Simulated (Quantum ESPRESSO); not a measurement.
# AlAs (F-43m): phonons against volume, part 2 of 8

Which modes of AlAs drive its thermal expansion?

What experiment has found for this phase:
- heat capacity C_P per formula unit 45.8 J/mol/K and bulk modulus 77 GPa near room temperature (given in “High-Throughput Prediction of Finite-Temperature Properties using the Quasi-Harmonic Approximation”, 2016, arXiv:1603.06924)

Quantum ESPRESSO 7.5; DFT PBE, scalar-relativistic, plane waves, GBRV ultrasoft pseudopotentials.

So far. Step 2 (Probe on a coarse mesh): The start is under 2.8 GPa at this level and looks like an insulator or semiconductor on this mesh.

### 3. Relaxation

The vibrations must be taken about the equilibrium of this functional, not about the starting cell, so the structure is relaxed.

Input file relax.in:

```
&control
   calculation = 'vc-relax'
   prefix = 'x'
   outdir = './tmp'
   pseudo_dir = './pseudo'
   tprnfor = .true.
   tstress = .true.
   forc_conv_thr = 2.0d-05
   etot_conv_thr = 1.0d-07
   nstep = 40
/
&system
   ibrav = 0
   nat = 2
   ntyp = 2
   ecutwfc = 40.0
   ecutrho = 240.0
   occupations = 'fixed'
   nbnd = 6
/
&electrons
   conv_thr = 1.0d-11
   mixing_beta = 0.7
   electron_maxstep = 100
/
&ions
/
&cell
   press_conv_thr = 0.1
/
ATOMIC_SPECIES
 Al     26.9815  Al.upf
 As     74.9216  As.upf
CELL_PARAMETERS angstrom
     0.000000000    2.830400000    2.830400000
     2.830400000    0.000000000    2.830400000
     2.830400000    2.830400000    0.000000000
ATOMIC_POSITIONS crystal
 Al     0.000000000   0.000000000   0.000000000
 As     0.250000000   0.250000000   0.250000000
K_POINTS automatic
 8 8 8 0 0 0
```

On the command line:

```
OMP_NUM_THREADS=1 mpirun -n 4 pw.x -nk 4 -in relax.in > relax.out
```

What it wrote:

```text
[banner, memory and clock lines left out]
Program PWSCF v.7.5

     Message from routine setup:
     using ibrav=0 with symmetry is DISCOURAGED, use correct ibrav instead

     G-vector sticks info

     bravais-lattice index     =            0
     lattice parameter (alat)  =       7.5642  a.u.
     unit-cell volume          =     306.0343 (a.u.)^3
     number of atoms/cell      =            2
     number of atomic types    =            2
     number of electrons       =         8.00
     number of Kohn-Sham states=            6
     kinetic-energy cutoff     =      40.0000  Ry
     charge density cutoff     =     240.0000  Ry
     scf convergence threshold =      1.0E-11
     mixing beta               =       0.7000
     number of iterations used =            8  plain     mixing
     energy convergence thresh.=      1.0E-07
     force convergence thresh. =      2.0E-05
     press convergence thresh. =      1.0E-01
     Exchange-correlation= SLA  PW   PBE  PBE
                           (   1   4   3   4   0   0   0)
     nstep                     =           40

     celldm(1)=   7.564177  celldm(2)=   0.000000  celldm(3)=   0.000000
     celldm(4)=   0.000000  celldm(5)=   0.000000  celldm(6)=   0.000000

     crystal axes: (cart. coord. in units of alat)
               a(1) = (   0.000000   0.707107   0.707107 )
               a(2) = (   0.707107   0.000000   0.707107 )
               a(3) = (   0.707107   0.707107   0.000000 )

     reciprocal axes: (cart. coord. in units 2 pi/alat)
               b(1) = ( -0.707107  0.707107  0.707107 )
               b(2) = (  0.707107 -0.707107  0.707107 )
               b(3) = (  0.707107  0.707107 -0.707107 )

     PseudoPot. # 1 for Al read from file:
     ./pseudo/Al.upf
     Pseudo is Ultrasoft + core correction, Zval =  3.0
     Using radial grid of  893 points,  3 beta functions with:
                l(1) =   0
                l(2) =   1
                l(3) =   2
     Q(r) pseudized with  8 coefficients,  rinner =    0.900   0.900   0.900
                                                       0.900   0.900

     PseudoPot. # 2 for As read from file:
     ./pseudo/As.upf
     Pseudo is Ultrasoft + core correction, Zval =  5.0
     Using radial grid of  875 points,  6 beta functions with:
                l(1) =   0
                l(2) =   0
                l(3) =   1
                l(4) =   1
                l(5) =   2
                l(6) =   2
     Q(r) pseudized with  8 coefficients,  rinner =    1.300   1.300   1.300
                                                       1.300   1.300

     atomic species   valence    mass     pseudopotential
     Al                3.00    26.98150     Al( 1.00)
     As                5.00    74.92160     As( 1.00)

     24 Sym. Ops. (no inversion) found

   Cartesian axes

     site n.     atom                  positions (alat units)
         1        Al     tau(   1) = (   0.0000000   0.0000000   0.0000000  )
         2        As     tau(   2) = (   0.3535534   0.3535534   0.3535534  )

     number of k points=    29
                       cart. coord. in units 2pi/alat
        k(    1) = (   0.0000000   0.0000000   0.0000000), wk =   0.0039062
        k(    2) = (   0.0883883   0.0883883  -0.0883883), wk =   0.0312500
        k(    3) = (   0.1767767   0.1767767  -0.1767767), wk =   0.0312500
        k(    4) = (   0.2651650   0.2651650  -0.2651650), wk =   0.0312500
        k(    5) = (  -0.3535534  -0.3535534   0.3535534), wk =   0.0156250
        k(    6) = (   0.1767767   0.0000000   0.0000000), wk =   0.0234375
        k(    7) = (   0.2651650   0.0883883  -0.0883883), wk =   0.0937500
        k(    8) = (   0.3535534   0.1767767  -0.1767767), wk =   0.0937500
        k(    9) = (  -0.2651650  -0.4419417   0.4419417), wk =   0.0937500
        k(   10) = (  -0.1767767  -0.3535534   0.3535534), wk =   0.0937500
        k(   11) = (  -0.0883883  -0.2651650   0.2651650), wk =   0.0937500
        k(   12) = (   0.0000000  -0.1767767   0.1767767), wk =   0.0468750
        k(   13) = (   0.3535534   0.0000000   0.0000000), wk =   0.0234375
        k(   14) = (   0.4419417   0.0883883  -0.0883883), wk =   0.0937500
        k(   15) = (  -0.1767767  -0.5303301   0.5303301), wk =   0.0937500
        k(   16) = (  -0.0883883  -0.4419417   0.4419417), wk =   0.0937500
[...]
Dense  grid:    19195 G-vectors     FFT dimensions: (  40,  40,  40)

     Smooth grid:    10417 G-vectors     FFT dimensions: (  32,  32,  32)

     Initial potential from superposition of free atoms

     starting charge       7.9973, renormalised to       8.0000
     Starting wfcs are    8 randomized atomic wfcs

     per-process dynamical memory:    23.9 Mb

     Self-consistent Calculation

     iteration #  1     ecut=    40.00 Ry     beta= 0.70
     Davidson diagonalization with overlap
     ethr =  1.00E-02,  avg # of iterations =  2.9

     Threshold (ethr) on eigenvalues was too large:
     Diagonalizing with lowered threshold

     Davidson diagonalization with overlap
     ethr =  8.00E-04,  avg # of iterations =  1.0

     total energy              =     -47.03828723 Ry
     estimated scf accuracy    <       0.06502362 Ry

     iteration #  2     ecut=    40.00 Ry     beta= 0.70
     Davidson diagonalization with overlap
     ethr =  8.13E-04,  avg # of iterations =  2.0

     total energy              =     -47.04890957 Ry
     estimated scf accuracy    <       0.00728523 Ry

     iteration #  3     ecut=    40.00 Ry     beta= 0.70
     Davidson diagonalization with overlap
     ethr =  9.11E-05,  avg # of iterations =  2.7

     total energy              =     -47.05015163 Ry
     estimated scf accuracy    <       0.00034994 Ry

     iteration #  4     ecut=    40.00 Ry     beta= 0.70
     Davidson diagonalization with overlap
     ethr =  4.37E-06,  avg # of iterations =  4.5

     total energy              =     -47.05017183 Ry
     estimated scf accuracy    <       0.00002282 Ry

     iteration #  5     ecut=    40.00 Ry     beta= 0.70
     Davidson diagonalization with overlap
     ethr =  2.85E-07,  avg # of iterations =  3.2

     total energy              =     -47.05018116 Ry
     estimated scf accuracy    <       0.00000040 Ry

     iteration #  6     ecut=    40.00 Ry     beta= 0.70
     Davidson diagonalization with overlap
     ethr =  5.03E-09,  avg # of iterations =  6.2

     total energy              =     -47.05018284 Ry
     estimated scf accuracy    <       0.00000004 Ry

     iteration #  7     ecut=    40.00 Ry     beta= 0.70
     Davidson diagonalization with overlap
     ethr =  4.51E-10,  avg # of iterations =  3.2

[...]
PseudoPot. # 1 for Al read from file:
     ./pseudo/Al.upf
     Pseudo is Ultrasoft + core correction, Zval =  3.0
     Using radial grid of  893 points,  3 beta functions with:
                l(1) =   0
                l(2) =   1
                l(3) =   2
     Q(r) pseudized with  8 coefficients,  rinner =    0.900   0.900   0.900
                                                       0.900   0.900

     PseudoPot. # 2 for As read from file:
     ./pseudo/As.upf
     Pseudo is Ultrasoft + core correction, Zval =  5.0
     Using radial grid of  875 points,  6 beta functions with:
                l(1) =   0
                l(2) =   0
                l(3) =   1
                l(4) =   1
                l(5) =   2
                l(6) =   2
     Q(r) pseudized with  8 coefficients,  rinner =    1.300   1.300   1.300
                                                       1.300   1.300

     atomic species   valence    mass     pseudopotential
     Al                3.00    26.98150     Al( 1.00)
     As                5.00    74.92160     As( 1.00)

     24 Sym. Ops. (no inversion) found

   Cartesian axes

     site n.     atom                  positions (alat units)
         1        Al     tau(   1) = (  -0.0000000   0.0000000  -0.0000000  )
         2        As     tau(   2) = (   0.3580989   0.3580989   0.3580989  )

     number of k points=    29
                       cart. coord. in units 2pi/alat
[...]
k(   22) = (   0.3490656   0.1745328   0.0000000), wk =   0.0937500
        k(   23) = (  -0.2617992  -0.4363320   0.6108648), wk =   0.1875000
        k(   24) = (  -0.1745328  -0.3490656   0.5235984), wk =   0.0937500
        k(   25) = (  -0.1745328  -0.5235984   0.6981312), wk =   0.0937500
        k(   26) = (  -0.0872664  -0.4363320   0.6108648), wk =   0.1875000
        k(   27) = (  -0.0000000  -0.3490656   0.5235984), wk =   0.0937500
        k(   28) = (  -0.6981312   0.1745328   0.0000000), wk =   0.0468750
        k(   29) = (  -0.6981312   0.3490656   0.0000000), wk =   0.0234375

     Dense  grid:    19891 G-vectors     FFT dimensions: (  40,  40,  40)

     Smooth grid:    10969 G-vectors     FFT dimensions: (  32,  32,  32)

     Initial potential from superposition of free atoms

     starting charge       7.9973, renormalised to       8.0000
     Starting wfcs are    8 randomized atomic wfcs

     per-process dynamical memory:    38.1 Mb

     Self-consistent Calculation

[...]
total energy              =     -47.05127625 Ry
[...]
iteration #  4     ecut=    40.00 Ry     beta= 0.70
     Davidson diagonalization with overlap
     ethr =  4.64E-06,  avg # of iterations =  2.3

     total energy              =     -47.05129219 Ry
     estimated scf accuracy    <       0.00001524 Ry

     iteration #  5     ecut=    40.00 Ry     beta= 0.70
     Davidson diagonalization with overlap
     ethr =  1.90E-07,  avg # of iterations =  3.3

     total energy              =     -47.05129868 Ry
     estimated scf accuracy    <       0.00000023 Ry

     iteration #  6     ecut=    40.00 Ry     beta= 0.70
     Davidson diagonalization with overlap
     ethr =  2.92E-09,  avg # of iterations =  6.2

     total energy              =     -47.05129934 Ry
     estimated scf accuracy    <       0.00000023 Ry

     iteration #  7     ecut=    40.00 Ry     beta= 0.70
     Davidson diagonalization with overlap
     ethr =  2.83E-09,  avg # of iterations =  2.0

     total energy              =     -47.05129940 Ry
     estimated scf accuracy    <       0.00000003 Ry

     iteration #  8     ecut=    40.00 Ry     beta= 0.70
     Davidson diagonalization with overlap
     ethr =  3.99E-10,  avg # of iterations =  2.3

     total energy              =     -47.05129940 Ry
     estimated scf accuracy    <          5.7E-10 Ry

     iteration #  9     ecut=    40.00 Ry     beta= 0.70
     Davidson diagonalization with overlap
     ethr =  7.11E-12,  avg # of iterations =  3.5

     total energy              =     -47.05129941 Ry
     estimated scf accuracy    <          4.6E-11 Ry

     iteration # 10     ecut=    40.00 Ry     beta= 0.70
     Davidson diagonalization with overlap
     ethr =  5.70E-13,  avg # of iterations =  3.7

     total energy              =     -47.05129941 Ry
     estimated scf accuracy    <          1.9E-12 Ry

     iteration # 11     ecut=    40.00 Ry     beta= 0.70
     Davidson diagonalization with overlap
     ethr =  1.00E-13,  avg # of iterations =  2.5

     End of self-consistent calculation

          k = 0.0000 0.0000 0.0000 (  1363 PWs)   bands (ev):

[...]
k = 0.0873 0.0873-0.0873 (  1366 PWs)   bands (ev):

[...]
k = 0.1745 0.1745-0.1745 (  1363 PWs)   bands (ev):

[...]
k = 0.2618 0.2618-0.2618 (  1371 PWs)   bands (ev):

[...]
k = 0.1745 0.0000-0.0000 (  1355 PWs)   bands (ev):

[...]
k = 0.2618 0.0873-0.0873 (  1352 PWs)   bands (ev):

[...]
k = 0.3491 0.1745-0.1745 (  1354 PWs)   bands (ev):

[...]
k = 0.0000-0.1745 0.1745 (  1365 PWs)   bands (ev):

[...]
k = 0.3491 0.0000-0.0000 (  1355 PWs)   bands (ev):

[...]
k = 0.4363 0.0873-0.0873 (  1358 PWs)   bands (ev):

[...]
k =-0.0873-0.4363 0.4363 (  1354 PWs)   bands (ev):

[...]
k = 0.0000-0.3491 0.3491 (  1360 PWs)   bands (ev):

[...]
k = 0.5236-0.0000 0.0000 (  1359 PWs)   bands (ev):

[...]
k =-0.0873-0.6109 0.6109 (  1352 PWs)   bands (ev):

[...]
k = 0.0000-0.5236 0.5236 (  1350 PWs)   bands (ev):

[...]
k =-0.6981-0.0000 0.0000 (  1362 PWs)   bands (ev):

[...]
k = 0.3491 0.1745 0.0000 (  1359 PWs)   bands (ev):

[...]
k =-0.2618-0.4363 0.6109 (  1355 PWs)   bands (ev):

[...]
k =-0.1745-0.3491 0.5236 (  1374 PWs)   bands (ev):

[...]
k =-0.1745-0.5236 0.6981 (  1353 PWs)   bands (ev):

    -5.6242  -0.2156   2.0586   2.5581   7.3311   8.1661

          k =-0.0873-0.4363 0.6109 (  1364 PWs)   bands (ev):

    -5.3705  -0.4954   1.4420   2.4012   7.7194   9.5259

          k =-0.0000-0.3491 0.5236 (  1357 PWs)   bands (ev):

    -5.4615  -0.3809   1.3043   2.7045   8.1488   9.6979

          k =-0.6981 0.1745 0.0000 (  1358 PWs)   bands (ev):

    -5.2852  -0.6599   1.9293   2.0762   7.0417   7.8616

          k =-0.6981 0.3491 0.0000 (  1348 PWs)   bands (ev):

    -5.2707  -0.4863   1.4779   1.8067   8.8447   9.9444

     highest occupied, lowest unoccupied level (ev):     4.5237    6.0181

!    total energy              =     -47.05129941 Ry
     estimated scf accuracy    <          6.7E-14 Ry

     The total energy is the sum of the following terms:
     one-electron contribution =       3.73208791 Ry
     hartree contribution      =       1.68211306 Ry
     xc contribution           =     -35.85773144 Ry
     ewald contribution        =     -16.60776894 Ry

     convergence has been achieved in  11 iterations

     Forces acting on atoms (cartesian axes, Ry/au):

     atom    1 type  1   force =    -0.00000000   -0.00000000    0.00000000
     atom    2 type  2   force =     0.00000000    0.00000000   -0.00000000

     Total force =     0.000000     Total SCF correction =     0.000000

     Computing stress (Cartesian axis) and pressure

          total   stress  (Ry/bohr**3)                   (kbar)     P=        0.04
   0.00000029  -0.00000000  -0.00000000            0.04       -0.00       -0.00
  -0.00000000   0.00000029   0.00000000           -0.00        0.04        0.00
  -0.00000000   0.00000000   0.00000029           -0.00        0.00        0.04

     XML data file, charge density, pseudopotentials, collected wavefunctions
```

Wall time 11 s (4 MPI ranks of Intel Xeon 6975P-C (Granite Rapids), shared host); 44 s of CPU time.

Relaxation path:

```tsv
step	energy less that of the first step (eV)	largest force (eV/Å)	volume (Å³)
1	0.0000	0.0000	45.35
2	-0.0091	0.0000	46.00
3	-0.0143	0.0000	46.72
4	-0.0150	0.0000	47.11
5	-0.0150	0.0000	47.12
6	-0.0152	0.0000	47.12
```

```tsv
conventional cell, symmetrised	before	after	change
a (Å)	5.661	5.734	+1.3 %
b (Å)	5.661	5.734	+1.3 %
c (Å)	5.661	5.734	+1.3 %
volume (Å³/atom)	22.67	23.56	+3.9 %
```

Final coordinates:

```
CELL_PARAMETERS angstrom
0.00000 2.86679 2.86679
2.86679 0.00000 2.86679
2.86679 2.86679 0.00000
ATOMIC_POSITIONS crystal
Al 0.00000 0.00000 0.00000
As 0.25000 0.25000 0.25000
```

This step gave:

| Quantity | Value |
| --- | --- |
| volume per atom | 23.56 Å³ |
| pressure | 0.004 GPa |
| gap on the k-mesh | 1.494 eV |

After the last step pw.x solved the final cell once more on a basis chosen for it, which moves the energy without moving the atoms.

[end of part 2 of 8]

[Logs are printed without paths, hosts, clocks, repeated set-up lines and the standing remarks that a program may print on its own settings, such as how far it seeks lower states.]

[Hosts, paths, dates, database ids (printed as entryN), source tags and the programs' standing remarks are cut or masked in the printed files.]

[A step with changed settings may run another functional than the one named; its input shows which.]

[Of the runs on displaced cells, only some may be shown.]
